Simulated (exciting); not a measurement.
# Electron–core-hole interaction in the Si K spectrum of SiS2, part 2 of 2

Aim: the Si K absorption edge of SiS2 with the electron–hole interaction treated explicitly, and what each term of the kernel does.

exciting sodium; X-ray absorption, core-level Bethe-Salpeter equation, exchange and statically screened direct term, Tamm-Dancoff, all-electron LAPW+lo LDA.

So far. Step 6 (Exchange alone): Maxima (height): 3.2 eV (0.38), 8.9 eV (0.20), 10.3 eV (0.20) and 12.1 eV (0.21). The spectrum is that of the independent-particle run within 1 %. Step 7 (Direct term alone): Maxima (height): -0.6 eV (1.00), 7.1 eV (0.17) and 9.6 eV (0.16). The spectrum is that of the singlet run within 1 %.

## Step 9: Local-field cutoff

Changed against the first singlet run: cutoff of the kernels (bohr⁻¹) from 3 to 1.5.

input.xml

```
<input>
  <title>SiS2</title>
  <structure speciespath="." autormt="false" epslat="1.0e-5">
    <crystal>
      <basevect>-5.1211577968 5.1211577968 8.2373161757</basevect>
      <basevect>5.1211577968 -5.1211577968 8.2373161757</basevect>
      <basevect>5.1211577968 5.1211577968 -8.2373161757</basevect>
    </crystal>
    <species speciesfile="S.xml" rmt="1.666">
      <atom coord="0.1022000000 0.6250000000 0.9772000000"/>
      <atom coord="0.8750000000 0.8978000000 0.5228000000"/>
      <atom coord="0.6478000000 0.1250000000 0.0228000000"/>
      <atom coord="0.3750000000 0.3522000000 0.4772000000"/>
    </species>
    <species speciesfile="Si.xml" rmt="2.240">
      <atom coord="0.7500000000 0.2500000000 0.5000000000"/>
      <atom coord="0.0000000000 0.0000000000 0.0000000000"/>
    </species>
  </structure>
  <groundstate do="skip" xctype="LDA_PW" ngridk="3 3 4" rgkmax="7" gmaxvr="14" nempty="8" swidth="0.001" maxscl="100" epsengy="1e-5"/>
  <xs xstype="BSE" ngridk="3 3 3" ngridq="3 3 3" vkloff="0.097 0.273 0.493" rgkmax="7" nempty="47" gqmax="1.5" lmaxapwwf="5" lmaxemat="2" broad="0.01654" tevout="true">
    <energywindow intv="64.809 66.426" points="439"/>
    <screening screentype="full" nempty="77"/>
    <BSE xas="true" xasspecies="2" xasatom="1" xasedge="K" bsetype="singlet" nstlxas="1 43"/>
    <qpointset>
      <qpoint>0 0 0</qpoint>
    </qpointset>
    <plan>
      <doonly task="xsgeneigvec"/>
      <doonly task="screen"/>
      <doonly task="scrcoulint"/>
      <doonly task="exccoulint"/>
    </plan>
  </xs>
</input>
```

input.xml for the last start (plan only)

```
  <plan>
    <doonly task="bse"/>
  </plan>
```

Run with:

```
$ OMP_NUM_THREADS=1 mpirun -n 2 exciting
$ OMP_NUM_THREADS=2 exciting
```

Numbers of over 12 decimals in the logs are rounded to 6 here.

The program printed:

```text
| EXCITING SODIUM started for task xsgeneigvec ( 301)                          =
One-shot GS runs for BSE calculations
One-shot GS runs for k+qmt/2 grids
Info(xsgeneigvec): Generating eigenvectors for Q-point      1
Info(xsgeneigvec): Generation of eigenvectors finished
| EXCITING SODIUM started for task screen ( 430)                               =
Info(screenlauncher): Calculating screening for unshifted q-grid.
Info(screenlauncher): Number of q points:       7
Info(screenlauncher): lowest (partially)  unoccupied state:     17
[...]
Info(setup_bse_block): Setting up RR part of hamiltonian
Info(setup_bse_block): Singlet spin state
Info(bse): Diagonalizing RR Hamiltonian (TDA)
Info(bse): Invoking Lapack routine ZHEEVR
      2322 eigen solutions found in the interval:
         i1=       1 i2=    2322
Info(bse): Writing excition energies and oscillator strengths to text file.
Info(makespectrum_dist): Making spectrum using formula for coupling with time reversed AR basis.
Info(makespectrum_dist): Using formalism for vanishing momentum transfer.
Info(writederived): Writing quantities derived from the macroscopic dielectric function.
Info(bselauncher): Spectrum finished for iqmt=  1
Info(bselauncher): All done for BSE type singlet
```

The job ended after 7.2 min (2 MPI ranks of Intel Xeon 6975P-C (Granite Rapids), shared host).

These settings are cheaper. Against the singlet run the r.m.s. difference is 10 %. The highest maximum lies at -0.7 eV (0.93), against -0.6 eV (1.00). The first bright state moves from -0.71 to -0.78 eV. The kernels miss the short-range part of the Coulomb interaction, its components above their cutoff.

| E (eV) | first run | this run |
| --- | --- | --- |
| -4.0 | 0.02 | 0.02 |
| -3.0 | 0.04 | 0.04 |
| -2.0 | 0.11 | 0.11 |
| -1.0 | 0.62 | 0.65 |
| 0.0 | 0.50 | 0.42 |
| 1.0 | 0.35 | 0.32 |
| 2.0 | 0.28 | 0.28 |
| 3.0 | 0.20 | 0.20 |
| 4.0 | 0.15 | 0.15 |
| 5.0 | 0.13 | 0.13 |
| 6.0 | 0.15 | 0.14 |
| 7.0 | 0.17 | 0.16 |
| 8.0 | 0.17 | 0.17 |
| 9.0 | 0.14 | 0.15 |
| 10.0 | 0.15 | 0.16 |
| 11.0 | 0.15 | 0.16 |
| 12.0 | 0.13 | 0.14 |
| 13.0 | 0.12 | 0.13 |
| 14.0 | 0.11 | 0.12 |
| 15.0 | 0.11 | 0.12 |

## Step 10: Shipped basis

Changed against the first singlet run: added local orbitals (Ha) from 0.9 to none.

input.xml, as its differences from that of step 9:

```diff
@@ -20,4 +20,4 @@
   <groundstate do="skip" xctype="LDA_PW" ngridk="3 3 4" rgkmax="7" gmaxvr="14" nempty="8" swidth="0.001" maxscl="100" epsengy="1e-5"/>
-  <xs xstype="BSE" ngridk="3 3 3" ngridq="3 3 3" vkloff="0.097 0.273 0.493" rgkmax="7" nempty="47" gqmax="1.5" lmaxapwwf="5" lmaxemat="2" broad="0.01654" tevout="true">
-    <energywindow intv="64.809 66.426" points="439"/>
+  <xs xstype="BSE" ngridk="3 3 3" ngridq="3 3 3" vkloff="0.097 0.273 0.493" rgkmax="7" nempty="47" gqmax="3" lmaxapwwf="5" lmaxemat="2" broad="0.01654" tevout="true">
+    <energywindow intv="64.812 66.429" points="439"/>
     <screening screentype="full" nempty="77"/>
@@ -29,2 +29,5 @@
       <doonly task="xsgeneigvec"/>
+      <doonly task="writepmatxs"/>
+      <doonly task="scrgeneigvec"/>
+      <doonly task="scrwritepmat"/>
       <doonly task="screen"/>
```

Run with:

```
$ OMP_NUM_THREADS=1 mpirun -n 2 exciting
```

The program printed:

```text
| EXCITING SODIUM started for task xsgeneigvec ( 301)                          =
One-shot GS runs for BSE calculations
One-shot GS runs for k+qmt/2 grids
Info(xsgeneigvec): Generating eigenvectors for Q-point      1
Info(xsgeneigvec): Generation of eigenvectors finished
| EXCITING SODIUM started for task writepmatxs ( 320)                          =
Info(writepmatxs): Momentum matrix elements finished
| EXCITING SODIUM started for task scrgeneigvec ( 401)                         =
One-shot GS runs for BSE calculations
One-shot GS runs for k+qmt/2 grids
Info(xsgeneigvec): Generating eigenvectors for Q-point      1
Using screening GS parameters.
Info(xsgeneigvec): Generation of eigenvectors finished
| EXCITING SODIUM started for task scrwritepmat ( 420)                         =
Info(writepmatxs): Momentum matrix elements finished
Info(scrwritepmat): Momentum matrix elements for screening finished
| EXCITING SODIUM started for task screen ( 430)                               =
Info(screenlauncher): Calculating screening for unshifted q-grid.
Info(screenlauncher): Number of q points:       7
Info(screenlauncher): lowest (partially)  unoccupied state:     17
Info(screenlauncher): highest (partially) occupied state  :     16
Info(screenlauncher): number of occupied states considered:   16
Info(screenlauncher): number of unoccupied states considered:   78
Info(screenlauncher): Starting loop over q-points
Info(screenlauncher): Screening for unshifted q-grid finished
Info(screenlauncher): Screening finished
| EXCITING SODIUM started for task scrcoulint ( 440)                           =
Info(scrcoulintlauncher): Setting up screened Coulomb interaction matrix W.
Info(scrcoulintlauncher): Using momentum transfer vectors from list :   1 to  1
Info(scrcoulintlauncher): Calculating screened Coulomb interaction matrix W
Info(scrcoulintlauncher): Momentum transfer list index: iqmt=  1
Info(scrcoulintlauncher): Momentum transfer: vqmtl=   0.000   0.000   0.000
Info(scrcoulintlauncher): Calculating RR block of W
Info(scrcoulint): Inspecting occupations...
Info(setranges_modxs): Number of non-reduced k-points:       27
Info(setranges_modxs): Number of states considered:       64
Info(setranges_modxs): Number of (partially) occupied states:       10
Info(setranges_modxs): Highest (partially) occupied states:       16
Info(setranges_modxs): Number of (partially) unoccupied states:       48
Info(setranges_modxs): Lowest (partially) unoccupied states:       17
Info(scrcoulint): Selecting transitions...
Info(select_transitions): Inspecting transitions in the  band interval:
  lowest occupied state:   1
  highest occupied state:   2
  lowest unoccupied state:  17
  highest unoccupied state:  59
  Opening gap with a scissor of:      0.000/H      0.000/eV
Info(select_transitions): Number of participating transitions:    2322
Info(scrcoulint): Size of file SCCLI will be about     0.041659 GB
Info(scrcoulint): Using q-grid
Info(scrcoulint): Number of reduced q-points:      7
Info(scrcoulint): Number of non-reduced q-points:     27
```

Elapsed: 9.6 min, on 2 MPI ranks.

The run was cut off at its time limit.

## Step 11: From independent particles to the full kernel

```csv
level,curve passes 0.15 (eV),highest maximum (eV),its height
IP,0.6,3.2,0.38
RPA,0.6,3.2,0.38
direct only,-1.8,-0.6,1.00
singlet,-1.7,-0.6,1.00
```

| E (eV) | IP | RPA | direct only | singlet |
| --- | --- | --- | --- | --- |
| -4.0 | 0.01 | 0.01 | 0.02 | 0.02 |
| -3.0 | 0.01 | 0.01 | 0.04 | 0.04 |
| -2.0 | 0.01 | 0.01 | 0.11 | 0.11 |
| -1.0 | 0.03 | 0.03 | 0.63 | 0.62 |
| 0.0 | 0.07 | 0.07 | 0.50 | 0.50 |
| 1.0 | 0.22 | 0.22 | 0.35 | 0.35 |
| 2.0 | 0.33 | 0.32 | 0.28 | 0.28 |
| 3.0 | 0.38 | 0.38 | 0.20 | 0.20 |
| 4.0 | 0.30 | 0.30 | 0.15 | 0.15 |
| 5.0 | 0.22 | 0.22 | 0.13 | 0.13 |
| 6.0 | 0.17 | 0.17 | 0.15 | 0.15 |
| 7.0 | 0.16 | 0.16 | 0.17 | 0.17 |
| 8.0 | 0.19 | 0.19 | 0.17 | 0.17 |
| 9.0 | 0.20 | 0.20 | 0.14 | 0.14 |
| 10.0 | 0.19 | 0.19 | 0.15 | 0.15 |
| 11.0 | 0.19 | 0.19 | 0.15 | 0.15 |
| 12.0 | 0.21 | 0.21 | 0.13 | 0.13 |
| 13.0 | 0.20 | 0.20 | 0.12 | 0.12 |
| 14.0 | 0.19 | 0.19 | 0.11 | 0.11 |
| 15.0 | 0.17 | 0.17 | 0.11 | 0.11 |

## Step 12: Summary of results

```
absorber and edge   : Si K, atom 5
surroundings        : 4 S at 2.13 Å (distorted tetrahedral, site symmetry -4)
first bright state  : -0.71 eV from the Kohn–Sham onset, on this mesh
highest maximum     : -0.6 eV
cost of the BSE run : 28 min on 2 MPI ranks of Intel Xeon 6975P-C (Granite Rapids), shared host; the last task ran on as many threads
```

Is a core exciton bound? Yes on this mesh: the first bright state (over 5 % of the brightest) lies at -0.71 eV from the Kohn–Sham onset and at -0.99 eV from the lowest bare transition of its own mesh; weaker or dark states reach down to -1.72 eV. Changing the half width (eV) from 0.45 to 0.11 alters the spectrum by 85 % r.m.s. Exchange alone changes the independent-particle spectrum by 0.2 % r.m.s. Leaving exchange out of the full kernel changes the spectrum by 0.5 % r.m.s. With 27 k points the binding energies are rough, and fine structure above the first lines is partly noise of the mesh. The kernel cutoff is low for a compact core orbital, so the effect of exchange is a lower bound. The zero comes from the unshifted 3×3×4 ground-state mesh; it is exact only where the band minimum lies on that mesh. The Kohn–Sham onset, 1776 eV, is no photon energy (tabulated edge of the element: 1839 eV): the scale needs a rigid shift. Bands and screening come from semilocal DFT, whose small gap overscreens. Vibrations and energy-dependent lifetimes are left out. The structure is a published determination, not relaxed.

[Banner, clock and machine lines of the logs are left out without a mark of their own.]

[Logs are printed without paths, hosts, clocks, repeated set-up lines and the standing remarks that a program may print on its own settings, such as how far it seeks lower states.]

[Hosts, paths, dates, database ids (printed as entryN), source tags and the programs' standing remarks are cut or masked in the printed files.]
